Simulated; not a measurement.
# Bi_Sr in SrO (Fm-3m), charge 0

How does the lattice of SrO (Fm-3m) respond to Bi_Sr at charge 0, and which states lie at the filling edge? The model is a cell of 54 host atoms with 1 Sr taken out and 1 Bi put in.

Program: an electronic-structure code. Level of theory: plane-wave PAW DFT, r2SCAN; relaxation and single points of a defect supercell. Results are calculated unless marked as measured.

### 1. Starting point

The cell holds 54 atoms: 26 Sr, 27 O and 1 Bi. Its edges and angles: a = 10.947 Å, b = 10.947 Å, c = 10.947 Å, α = 60.0°, β = 60.0°, γ = 60.0°. It derives from SrO (space group Fm-3m). Nearest the centre at fractional (0.500, 0.500, 0.500): Bi27 at 0.00 Å, O30 at 2.58 Å, O36 at 2.58 Å, O52 at 2.58 Å, O48 at 2.58 Å, O46 at 2.58 Å, O34 at 2.58 Å, Sr11 at 3.65 Å.

Coordinates:

```xyz
54
Lattice="0.0000 7.7404 7.7404 7.7404 0.0000 7.7404 7.7404 7.7404 0.0000" Properties=species:S:1:pos:R:3 pbc="T T T"
Sr    2.5801    2.5801    2.5801
O     0.0000    0.0000    0.0000
Sr    5.1603    5.1603    2.5801
O     2.5801    2.5801    0.0000
Sr    7.7404    7.7404    2.5801
O     5.1603    5.1603    0.0000
Sr    5.1603    2.5801    5.1603
O     2.5801    0.0000    2.5801
Sr    7.7404    5.1603    5.1603
O     5.1603    2.5801    2.5801
Sr   10.3205    7.7404    5.1603
O     7.7404    5.1603    2.5801
Sr    7.7404    2.5801    7.7404
O     5.1603    0.0000    5.1603
Sr   10.3205    5.1603    7.7404
O     7.7404    2.5801    5.1603
Sr   12.9007    7.7404    7.7404
O    10.3205    5.1603    5.1603
Sr    2.5801    5.1603    5.1603
O     0.0000    2.5801    2.5801
Sr    5.1603    7.7404    5.1603
O     2.5801    5.1603    2.5801
Sr    7.7404   10.3205    5.1603
O     5.1603    7.7404    2.5801
Sr    5.1603    5.1603    7.7404
O     2.5801    2.5801    5.1603
Bi    7.7404    7.7404    7.7404
O     5.1603    5.1603    5.1603
Sr   10.3205   10.3205    7.7404
O     7.7404    7.7404    5.1603
Sr    7.7404    5.1603   10.3205
O     5.1603    2.5801    7.7404
Sr   10.3205    7.7404   10.3205
O     7.7404    5.1603    7.7404
Sr   12.9007   10.3205   10.3205
O    10.3205    7.7404    7.7404
Sr    2.5801    7.7404    7.7404
O     0.0000    5.1603    5.1603
Sr    5.1603   10.3205    7.7404
O     2.5801    7.7404    5.1603
Sr    7.7404   12.9007    7.7404
O     5.1603   10.3205    5.1603
Sr    5.1603    7.7404   10.3205
O     2.5801    5.1603    7.7404
Sr    7.7404   10.3205   10.3205
O     5.1603    7.7404    7.7404
Sr   10.3205   12.9007   10.3205
O     7.7404   10.3205    7.7404
Sr    7.7404    7.7404   12.9007
O     5.1603    5.1603   10.3205
Sr   10.3205   10.3205   12.9007
O     7.7404    7.7404   10.3205
Sr   12.9007   12.9007   12.9007
O    10.3205   10.3205   10.3205
```

Known beforehand: the electronic dielectric constant, 3.86, and the static one, 21.43, computed on the host (DFPT, PBEsol, on the r2SCAN cell), and a cell off the functional's own equilibrium shifts the ionic part.

The cell's shortest repeat is 10.9 Å.

The run is spin-polarised, with the moment locked to 1 μB.

### 2. Geometry, r2SCAN

Random displacements of about 0.05 Å break the site symmetry at the start, so that the relaxation can reach a distorted minimum if there is one. Forces are taken at one point at (¼, ¼, ¼). The electron count is odd, so at least one spin is unpaired; this run locks the moment at 1 μB.

q0_M1.relax/input.yaml

```yaml
crystal:
  lattice:
    - [0.0, 2.58013597, 2.58013597]
    - [2.58013597, 0.0, 2.58013597]
    - [2.58013597, 2.58013597, 0.0]
  atoms:
    - { symbol: Sr, position: [0.5, 0.5, 0.5] }
    - { symbol: O, position: [0.0, 0.0, 0.0] }
  supercell: [3, 3, 3]
  defects: [{ substitution: { at: 26, symbol: Bi } }]
basis:
  ecutwfc: 500
  xc_grid: 2
hamiltonian:
  xc: r2scan
  pseudopotentials: { kind: paw, paw: { folder: soft_1 } }
kpoints:
  mp_grid: { grid: [1, 1, 1], shift: [0.25, 0.25, 0.25] }
magnetization:
  spin_polarized: true
  initial_magnetization: 1
  spin_locking: { lock_magnetization: hard }
scf:
  occupations: { method: fixed }
  max_iter: 100
output:
  forces: true
  charged_corrections: { epsilon: 3.86, static_epsilon: 21.43 }
relax:
  f_tol: 0.02
  max_steps: 80
  random_displacement: { amplitude: 0.05, seed: 6956 }
checkpoint:
  write: "../q0_M1.relax.run"
  compress: false
  write_wavefunctions: true
  write_every: 100000
```

On the command line:

```
> dft run input.yaml --threads 4 --pin off --max-ram 15073MiB --backend cpu --events-out ev --progress --plain --runs-dir out
```

Numbers of over 12 decimals in the logs are rounded to 6 here.

What it wrote:

```text
[... repeated set-up lines and file paths are left out, and long positions are rounded to six places ...]
Warning: This run holds its total moment fixed (magnetization.spin_locking.lock_magnetization: hard) and mixes its density by anderson or broyden (scf.mixing.algorithm, typed or taken by auto). [...]
Engine: dft, x86_64-unknown-linux-gnu
Pseudopotentials: kind: paw
Pseudopotential: Sr, paw, valence charge 10, recommended cutoff 500 eV (meta_gga), soft_1/Sr.paw
Pseudopotential: O, paw, valence charge 6, recommended cutoff 500 eV (meta_gga), soft_1/O.paw
Pseudopotential: Bi, paw, valence charge 15, recommended cutoff 500 eV (meta_gga), soft_1/Bi.paw
Functional definition: r2SCAN
  parameter k0 = 0.174
  parameter k1 = 0.065
  parameter a1 = 4.9479
  exchange = r2scan_x(k0 = k0, k1 = k1, a1 = a1)
  correlation = r2scan_c
Crystal: 54 atoms, lattice volume = 927.516 Å³
Basis set: ecut = 500 eV, 23505 PW (Γ), exchange–correlation on 160×160×160 points (8 copies of the dense FFT grid, shifted against one another)
Bands: 273, of which v1, the nominal top of the filled ones, is band 219 counted from 1 (218 counted from 0)
Symmetry: 1 space group operations
k-points: 1
Non-local potential: Sr, projectors of the file, l = 0: 3, l = 1: 2, l = 2: 2
Non-local potential: O, projectors of the file, l = 0: 2, l = 1: 2, l = 2: 1
Non-local potential: Bi, projectors of the file, l = 0: 2, l = 1: 2, l = 2: 2, l = 3: 1
PAW form: soft (Blöchl's): semilocal exchange-correlation on the pseudo side does not see the compensation charge
PAW frozen core: Sr, regenerated for the run's functional (the file was generated under x = pbe(κ = 0.804, μ = 0.219515), c = pbe(β = 0.066725))
PAW frozen core: O, regenerated for the run's functional (the file was generated under x = pbe(κ = 0.804, μ = 0.219515), c = pbe(β = 0.066725))
PAW frozen core: Bi, regenerated for the run's functional (the file was generated under x = pbe(κ = 0.804, μ = 0.219515), c = pbe(β = 0.066725))
PAW one-centre angular grid: Sr, 302 points (default); XC on 160 Gauss nodes
PAW one-centre angular grid: O, 302 points (default); XC on 160 Gauss nodes
PAW one-centre angular grid: Bi, 590 points (default); XC on 160 Gauss nodes
Initial density: superposition of atomic densities (chi_scale 0.1, normalization cell, long waves kept (reshape's long-wave potential 0.32 eV rms))
Starting moments: Σ|m| = 1 μB on 54 of 54 sites
Initial wavefunctions: pseudopotential atomic-orbital guess
Functional: x = r2scan, c = r2scan; τ floored in thin density (d = 2e-4 eV/Å³)
SCF iter   1: F=—  HF=-120291.847457 eV  |F-HF|=—  |Δ(HF+E_count)|=         —  Δρ=3.86e-2 (↑3.86e-2 ↓3.80e-2)  dr2=7.23e1  dr2_τ=5.39e-1  dr2_m=9.54e-3  M=1.000 μB ∫|m|=1.016 μB  β_m=1.20  ethr=3.10e-3  ⟨swp⟩=14.0  Hψ=3158  notcnv=0  defer=108
preconditioner: auto → Resta (q_TF=auto, 2.407 Å⁻¹)  ε∞=3.2  [insulator: Δε(μ)=0.021 eV  Ē_g=16.128 eV  n_scr=228 (ndim 8)  ℏωp=23.9 eV  f_vac=0.000  ε∞_Penn≈3.2]
spin=Collinear: Resta preconditioning applied to the charge; magnetization (m = ρ↑ − ρ↓) channel mixes plain (no charge-response kernel on spin).
SCF iter   2: F=—  HF=-120283.919161 eV  |F-HF|=—  |Δ(HF+E_count)|=    7.93e0  Δρ=1.67e-2 (↑1.67e-2 ↓1.66e-2)  dr2=1.93e1  dr2_τ=1.98e-1  dr2_m=5.95e-4  M=1.000 μB ∫|m|=1.099 μB  β_m=1.20  ethr=3.10e-3  ⟨swp⟩=5.0  Hψ=1173  notcnv=0  defer=104  κ⁻¹=1.0e0(r=1)
SCF iter   3: F=—  HF=-120281.985134 eV  |F-HF|=—  |Δ(HF+E_count)|=    1.93e0  Δρ=1.03e-2 (↑1.03e-2 ↓1.03e-2)  dr2=7.34e0  dr2_τ=4.43e-2  dr2_m=9.16e-5  M=1.000 μB ∫|m|=1.127 μB  β_m=1.20  ethr=3.10e-3  ⟨swp⟩=4.0  Hψ=790  notcnv=0  defer=104  κ⁻¹=6.8e-2(r=2)
SCF iter   4: F=—  HF=-120282.417642 eV  |F-HF|=—  |Δ(HF+E_count)|=   4.33e-1  Δρ=6.98e-3 (↑6.98e-3 ↓4.14e-3)  dr2=1.93e0  dr2_τ=1.60e-2  dr2_m=8.37e-2  M=1.000 μB ∫|m|=1.163 μB  β_m=1.20  ethr=1.68e-3  ⟨swp⟩=7.0  Hψ=1152  notcnv=0  defer=104  κ⁻¹=1.6e-2(r=3)
SCF iter   5: F=—  HF=-120282.443978 eV  |F-HF|=—  |Δ(HF+E_count)|=   2.63e-2  Δρ=4.68e-3 (↑4.68e-3 ↓3.77e-3)  dr2=1.12e0  dr2_τ=6.36e-3  dr2_m=1.01e-2  M=1.000 μB ∫|m|=1.114 μB  β_m=1.20  ethr=4.41e-4  ⟨swp⟩=5.5  Hψ=888  notcnv=0  defer=105  κ⁻¹=2.1e-3(r=4)
SCF iter   6: F=—  HF=-120282.424702 eV  |F-HF|=—  |Δ(HF+E_count)|=   1.93e-2  Δρ=2.40e-3 (↑2.19e-3 ↓2.40e-3)  dr2=1.96e-1  dr2_τ=1.94e-3  dr2_m=4.13e-3  M=1.000 μB ∫|m|=1.130 μB  β_m=1.20  ethr=2.57e-4  ⟨swp⟩=6.0  Hψ=859  notcnv=0  defer=105  κ⁻¹=1.1e-3(r=5)
SCF iter   7: F=—  HF=-120282.464665 eV  |F-HF|=—  |Δ(HF+E_count)|=   4.00e-2  Δρ=1.52e-3 (↑1.52e-3 ↓9.35e-4)  dr2=6.21e-2  dr2_τ=6.68e-4  dr2_m=3.12e-3  M=1.000 μB ∫|m|=1.129 μB  β_m=1.20  ethr=4.50e-5  ⟨swp⟩=5.5  Hψ=1601  notcnv=0  defer=105  κ⁻¹=6.2e-4(r=6)
SCF iter   8: F=—  HF=-120282.466276 eV  |F-HF|=—  |Δ(HF+E_count)|=   1.61e-3  Δρ=5.54e-4 (↑5.46e-4 ↓5.54e-4)  dr2=8.00e-3  dr2_τ=1.34e-4  dr2_m=1.45e-4  M=1.000 μB ∫|m|=1.123 μB  β_m=1.20  ethr=1.42e-5  ⟨swp⟩=6.0  Hψ=967  notcnv=0  defer=105  κ⁻¹=2.0e-4(r=7)
SCF iter   9: F=—  HF=-120282.471075 eV  |F-HF|=—  |Δ(HF+E_count)|=   4.80e-3  Δρ=4.31e-4 (↑4.31e-4 ↓3.30e-4)  dr2=4.83e-3  dr2_τ=5.64e-5  dr2_m=8.72e-5  M=1.000 μB ∫|m|=1.118 μB  β_m=1.20  ethr=1.83e-6  ⟨swp⟩=3.0  Hψ=951  notcnv=0  defer=105  κ⁻¹=3.5e-5(r=8)
SCF iter  10: F=—  HF=-120282.472474 eV  |F-HF|=—  |Δ(HF+E_count)|=   1.40e-3  Δρ=4.20e-4 (↑4.20e-4 ↓2.45e-4)  dr2=4.76e-3  dr2_τ=2.44e-5  dr2_m=1.02e-4  M=1.000 μB ∫|m|=1.115 μB  β_m=1.20  ethr=1.10e-6  ⟨swp⟩=2.5  Hψ=840  notcnv=0  defer=105  κ⁻¹=1.2e-5(r=8)
SCF iter  11: F=—  HF=-120282.472329 eV  |F-HF|=—  |Δ(HF+E_count)|=   1.45e-4  Δρ=4.20e-4 (↑4.20e-4 ↓2.44e-4)  dr2=4.66e-3  dr2_τ=2.60e-5  dr2_m=1.12e-4  M=1.000 μB ∫|m|=1.116 μB  β_m=1.20  ethr=1.09e-6  ⟨swp⟩=2.0  Hψ=539  notcnv=0  defer=105  κ⁻¹=3.3e-7(r=8)
SCF iter  12: F=—  HF=-120282.471176 eV  |F-HF|=—  |Δ(HF+E_count)|=   1.15e-3  Δρ=4.59e-4 (↑4.59e-4 ↓2.27e-4)  dr2=4.60e-3  dr2_τ=3.49e-5  dr2_m=1.98e-4  M=1.000 μB ∫|m|=1.122 μB  β_m=1.20  ethr=1.07e-6  ⟨swp⟩=3.5  Hψ=1008  notcnv=0  defer=105  κ⁻¹=3.9e-6(r=8)
SCF iter  13: F=—  HF=-120282.471313 eV  |F-HF|=—  |Δ(HF+E_count)|=   1.37e-4  Δρ=4.51e-4 (↑4.51e-4 ↓2.27e-4)  dr2=4.52e-3  dr2_τ=3.42e-5  dr2_m=1.88e-4  M=1.000 μB ∫|m|=1.121 μB  β_m=1.20  ethr=1.05e-6  ⟨swp⟩=1.5  Hψ=453  notcnv=0  defer=105  κ⁻¹=5.7e-7(r=8)
SCF iter  14: F=—  HF=-120282.472120 eV  |F-HF|=—  |Δ(HF+E_count)|=   8.07e-4  Δρ=3.88e-4 (↑3.88e-4 ↓1.61e-4)  dr2=1.45e-3  dr2_τ=5.58e-5  dr2_m=3.63e-4  M=1.000 μB ∫|m|=1.114 μB  β_m=1.20  ethr=1.03e-6  ⟨swp⟩=7.0  Hψ=1487  notcnv=0  defer=105  κ⁻¹=1.9e-6(r=8)
[...]
relax step   9: F+E_penalty+E_count = -120283.49094205 eV  Δ(F+E_penalty+E_count) = -6.952e-3 eV  max|allowed force component| = 3.302e-2 eV/Å  Δτ_max = 0.0306 Å  (8 SCF iters, dr2 threshold 8.90e-7 eV, accepted)
SCF iter   1: F=—  HF=-120283.488372 eV  |F-HF|=—  |Δ(HF+E_count)|=         —  Δρ=2.77e-4 (↑2.54e-4 ↓2.77e-4)  dr2=1.87e-3  dr2_τ=4.99e-3  dr2_m=6.65e-5  M=1.000 μB ∫|m|=1.158 μB  β_m=1.20  ethr=3.58e-6  ⟨swp⟩=6.0  Hψ=1199  notcnv=0  defer=105
SCF iter   2: F=—  HF=-120283.490173 eV  |F-HF|=—  |Δ(HF+E_count)|=   1.80e-3  Δρ=1.54e-4 (↑1.54e-4 ↓1.50e-4)  dr2=6.56e-4  dr2_τ=1.23e-5  dr2_m=1.16e-6  M=1.000 μB ∫|m|=1.158 μB  β_m=1.20  ethr=4.29e-7  ⟨swp⟩=2.0  Hψ=1005  notcnv=0  defer=105  κ⁻¹=1.0e0(r=1)
SCF iter   3: F=—  HF=-120283.490101 eV  |F-HF|=—  |Δ(HF+E_count)|=   7.23e-5  Δρ=9.54e-5 (↑9.50e-5 ↓9.54e-5)  dr2=2.43e-4  dr2_τ=4.00e-6  dr2_m=1.01e-7  M=1.000 μB ∫|m|=1.158 μB  β_m=1.20  ethr=1.50e-7  ⟨swp⟩=2.0  Hψ=613  notcnv=0  defer=105  κ⁻¹=2.1e-2(r=2)
SCF iter   4: F=—  HF=-120283.490059 eV  |F-HF|=—  |Δ(HF+E_count)|=   4.13e-5  Δρ=2.84e-5 (↑2.74e-5 ↓2.84e-5)  dr2=2.12e-5  dr2_τ=4.97e-7  dr2_m=1.32e-7  M=1.000 μB ∫|m|=1.158 μB  β_m=1.20  ethr=5.56e-8  ⟨swp⟩=2.0  Hψ=833  notcnv=0  defer=105  κ⁻¹=1.9e-3(r=3)
SCF iter   5: F=—  HF=-120283.491811 eV  |F-HF|=—  |Δ(HF+E_count)|=   1.75e-3  Δρ=1.63e-5 (↑1.60e-5 ↓1.63e-5)  dr2=8.40e-6  dr2_τ=1.04e-7  dr2_m=1.46e-8  M=1.000 μB ∫|m|=1.158 μB  β_m=1.20  ethr=4.86e-9  ⟨swp⟩=2.0  Hψ=720  notcnv=0  defer=98  κ⁻¹=4.2e-4(r=4)
SCF iter   6: F=—  HF=-120283.491813 eV  |F-HF|=—  |Δ(HF+E_count)|=   1.84e-6  Δρ=5.02e-6 (↑4.90e-6 ↓5.02e-6)  dr2=7.97e-7  dr2_τ=1.37e-8  dr2_m=1.60e-8  M=1.000 μB ∫|m|=1.158 μB  β_m=1.20  ethr=1.92e-9  ⟨swp⟩=2.0  Hψ=833  notcnv=0  defer=98  κ⁻¹=7.0e-5(r=5)
SCF iter   7: F=—  HF=-120283.491814 eV  |F-HF|=—  |Δ(HF+E_count)|=   3.06e-7  Δρ=2.93e-6 (↑2.81e-6 ↓2.93e-6)  dr2=1.77e-7  dr2_τ=3.73e-9  dr2_m=2.37e-9  M=1.000 μB ∫|m|=1.158 μB  β_m=1.20  ethr=1.82e-10  ⟨swp⟩=2.0  Hψ=831  notcnv=0  defer=98  κ⁻¹=1.5e-5(r=6)
SCF iter   8: F=-120283.491814 eV  HF=-120283.491814 eV  |F-HF|=1.31e-8  |Δ(HF+E_count)|=   9.91e-8  Δρ=1.44e-6 (↑1.41e-6 ↓1.44e-6)  dr2=3.38e-8  dr2_τ=1.11e-9  dr2_m=4.04e-10  M=1.000 μB ∫|m|=1.158 μB  ethr=2.29e-11  ⟨swp⟩=4.5  Hψ=1594  notcnv=0
SCF 10 converged in 8 iterations: F = -120283.491814 eV  dr2 = 3.38e-8
relax step  10: F+E_penalty+E_count = -120283.49181370 eV  Δ(F+E_penalty+E_count) = -8.717e-4 eV  max|allowed force component| = 8.274e-3 eV/Å  Δτ_max = 0.0114 Å  (8 SCF iters, accepted)
NSCF: frozen V_eff on 1 k-points
the band table was solved once a step of the walk had ended and its energy, with any forces and stress, was formed, with the checks that follow a solve (2940 applications of the Hamiltonian). They found nothing against the state; [...]
iter 1 solved again at ethr=7.75e-12 eV; its pass at ethr=3.10e-3 eV (dr2=3.39e-8 eV) is discarded
SCF iter   1: F=—  HF=-120283.491814 eV  |F-HF|=—  |Δ(HF+E_count)|=         —  Δρ=1.44e-6 (↑1.41e-6 ↓1.44e-6)  dr2=3.38e-8  dr2_τ=1.11e-9  dr2_m=4.07e-10  M=1.000 μB ∫|m|=1.158 μB  β_m=1.20  ethr=7.75e-12  ⟨swp⟩=1.0  Hψ=1516  notcnv=0
SCF iter   2: F=-120283.491814 eV  HF=-120283.491814 eV  |F-HF|=9.28e-9  |Δ(HF+E_count)|=   7.51e-9  Δρ=1.02e-6 (↑1.02e-6 ↓1.02e-6)  dr2=1.82e-8  dr2_τ=4.73e-10  dr2_m=2.14e-11  M=1.000 μB ∫|m|=1.158 μB  ethr=7.73e-12  ⟨swp⟩=3.0  Hψ=1075  notcnv=0
SCF 11 converged in 2 iterations: F = -120283.491814 eV  dr2 = 1.82e-8
NSCF: frozen V_eff on 1 k-points
the band table was solved once a step of the walk had ended and its energy, with any forces and stress, was formed, with the checks that follow a solve (1938 applications of the Hamiltonian). They found nothing against the state; [...]
SCF converged after 2 iterations
Stability not checked: this state was not tested for a lower state beside it, because the mixer in use, unlike msr1, does not test its closes by its own steps (another_mixer; see scf.mixing.algorithm and scf.lower_state_search)
Magnetization: 1.0000 μB (219.0000 up, 218.0000 down)
Absolute magnetization: 1.1682 μB (∫|ρ↑−ρ↓|, with the PAW one-centre terms)
Spin contamination: 0.0064 ħ² per cell (⟨S²⟩ above its minimum at these occupations)
Per-site moments (μB) at R_I (Å): [(3.107438380914506e-5, 1.064192), (0.00237782, 1.023368), (2.2210726048939346e-5, 1.064060), [... 51 left out ...]
Free energy (F): -120283.491814 eV
Harris-Foulkes:  -120283.491814 eV  (|F-HF|=9.28e-9)
Internal energy: -120283.491814 eV  (E = F + TS)
E sigma→0 (E₀):  -120283.491814 eV
Fermi energy:    10.319860 (↑ 10.319860, ↓ 7.977609) eV
--- Per-component energies (eV) ---
  E_band       = -1925.637037
  E_kinetic    = 10967.696301
  E_local      = -24593.290809  (includes V_loc(G=0)·N_el)
  E_nonlocal   = 7852.136005
  E_hartree    = 6735.677832
  E_xc         = -6403.847390
  E_vxc        = -7417.506896  (∫ρ·V_xc dr)
  E_paw        = -85633.711932  (= ΣΔE_a)
  E_vpaw       = -2633.162503  (= ΣTr[D̂ρ^β])
  E_aug_tail   = 0.007511  (compensation charges beyond the density's cutoff)
  E_vtau       = 427.127621  (kinetic-family band-sum trace: ∫τ·v_τ [+ j·A + Jᵃ·Aᵃ] dr)
  E_ewald      = -29204.375341
  E_core_change = -3.783990  (= ΣΔE_core)
  E_smearing   = -0.000000  (= −TS)
  E_closure    = 0.000000  (closes the sum)
  Σ components = -120283.491814   (vs F -120283.491814, Δ=0.00e0)
--- Forces (eV/Å), atoms counted from 1 ---
  atom   1  Sr    -0.00156783    -0.00115971    -0.00216773
  atom   2  O     -0.00129784    -0.00355573     0.00162661
  [... 6 atoms left out ...]
  atom   9  Sr    -0.00200691    -0.00172766     0.00024187
  [... 1 atom left out ...]
  atom  11  Sr     0.00043189     0.00241454     0.00736193
  [... 3 atoms left out ...]
  atom  15  Sr    -0.00033801     0.00626264    -0.00084033
  [... 11 atoms left out ...]
  atom  27  Bi    -0.00344577    -0.00378141     0.00384932
  [... 2 atoms left out ...]
  atom  30  O      0.00380312     0.00214710    -0.00119058
  [... 3 atoms left out ...]
  atom  34  O      0.00698380     0.00072304    -0.00288074
  [... 1 atom left out ...]
  atom  36  O     -0.00770559    -0.00775057     0.00325124
  [... 9 atoms left out ...]
  atom  46  O     -0.00833919     0.00531786    -0.00101824
  [... 1 atom left out ...]
  atom  48  O      0.00039599    -0.00429693     0.00339647
  [... 3 atoms left out ...]
  atom  52  O      0.00419982     0.00839835    -0.00268824
  [... 2 atoms left out ...]
  max |Σ_I F_I| component: 1.02e-2 eV/Å
--- Band table (eV) ---
  k-point 0 ↑: bands = ["-25.7926", "-25.7577", "-25.7438", "-25.7353", [... 265 left out ...] "15.6636", "15.6664", "15.7165", "15.9704"]
  k-point 0 ↓: bands = ["-25.7925", "-25.7577", "-25.7436", "-25.7354", [... 265 left out ...] "15.6709", "15.6785", "15.7350", "15.9775"]
--- Relaxed structure (10 steps of the walk, 10 accepted, 0 SCFs on fresh bases) ---
  F+E_penalty+E_count = -120283.49181370 eV   max|allowed force component| = 8.274e-3 eV/Å
  atoms:
    - { symbol: Sr, position: [0.167063, 0.166789, 0.166771] }
    - { symbol: O, position: [0.000757, 7.692892508606784e-5, 0.000237] }
    [... 6 atoms left out ...]
    - { symbol: Sr, position: [0.167319, 0.500239, 0.500226] }
    [... 1 atom left out ...]
    - { symbol: Sr, position: [0.167598, 0.504917, 0.832953] }
    [... 3 atoms left out ...]
    - { symbol: Sr, position: [0.167709, 0.832908, 0.504887] }
    [... 11 atoms left out ...]
    - { symbol: Bi, position: [0.500307, 0.500058, 0.500172] }
    [... 2 atoms left out ...]
    - { symbol: O, position: [0.337715, 0.337994, 0.663087] }
    [... 3 atoms left out ...]
    - { symbol: O, position: [0.337889, 0.663028, 0.337866] }
    [... 1 atom left out ...]
    - { symbol: O, position: [0.311125, 0.688278, 0.688712] }
    [... 9 atoms left out ...]
    - { symbol: O, position: [0.689992, 0.312009, 0.311765] }
    [... 1 atom left out ...]
    - { symbol: O, position: [0.663744, 0.336595, 0.662723] }
    [... 3 atoms left out ...]
    - { symbol: O, position: [0.663709, 0.662619, 0.336515] }
    [... 2 atoms left out ...]
```

Elapsed: 9.8 min, on 4 threads of Intel Xeon Platinum 8259CL at 2.50GHz (Skylake/Cascade Lake), shared host; peak memory 4 GiB; 38 min of CPU time.

Relaxation path:

```tsv
step	energy less that of the first step (eV)	largest force component (eV/Å)
1	0.0000	0.9478
2	-0.4505	0.7362
3	-0.7762	0.2935
4	-0.8347	0.2464
5	-0.8820	0.3491
6	-0.9286	0.3147
7	-0.9505	0.5732
8	-1.0107	0.1193
9	-1.0176	0.0330
10	-1.0185	0.0083
```

The atoms that moved most (Å, from the sites as typed, ahead of the random displacement, the mean shift of all atoms taken out):

```tsv
atom	dx	dy	dz	length
O36	0.336	-0.007	-0.010	0.336
O46	-0.334	0.008	0.010	0.334
Sr17	0.099	0.003	0.003	0.099
Sr37	-0.098	-0.002	-0.002	0.099
O34	0.005	0.065	0.001	0.065
O30	0.007	0.001	0.064	0.065
O52	-0.008	-0.004	-0.060	0.061
O48	-0.007	-0.059	-0.003	0.059
```

The largest force component ends at 0.0083 eV/Å, within the tolerance of 0.02 eV/Å. The energy fell by 1.02 eV, counted from the randomly displaced start.

Neighbours of Bi27 at the end:

```tsv
atom	distance (Å)
O30	2.513
O34	2.514
O52	2.523
O48	2.523
O46	2.914
O36	2.916
Sr21	3.637
Sr25	3.638
Sr33	3.639
Sr29	3.640
Sr15	3.643
Sr11	3.643
Sr9	3.644
Sr39	3.644
Sr43	3.645
Sr23	3.646
```

(Part 1 of 2 ends here.)

[Logs are printed without paths, hosts, clocks, repeated set-up lines and the standing remarks that a program may print on its own settings, such as how far it seeks lower states.]

[Hosts, paths, dates, database ids (printed as entryN), source tags and the programs' standing remarks are cut or masked in the printed files.]

[A defect's name tells the site on which it was built; relaxed atoms can leave that site.]

[For some hosts the program warned that the k-mesh of the response run may be too coarse for force constants and the static dielectric constant; such warnings are not shown here.]
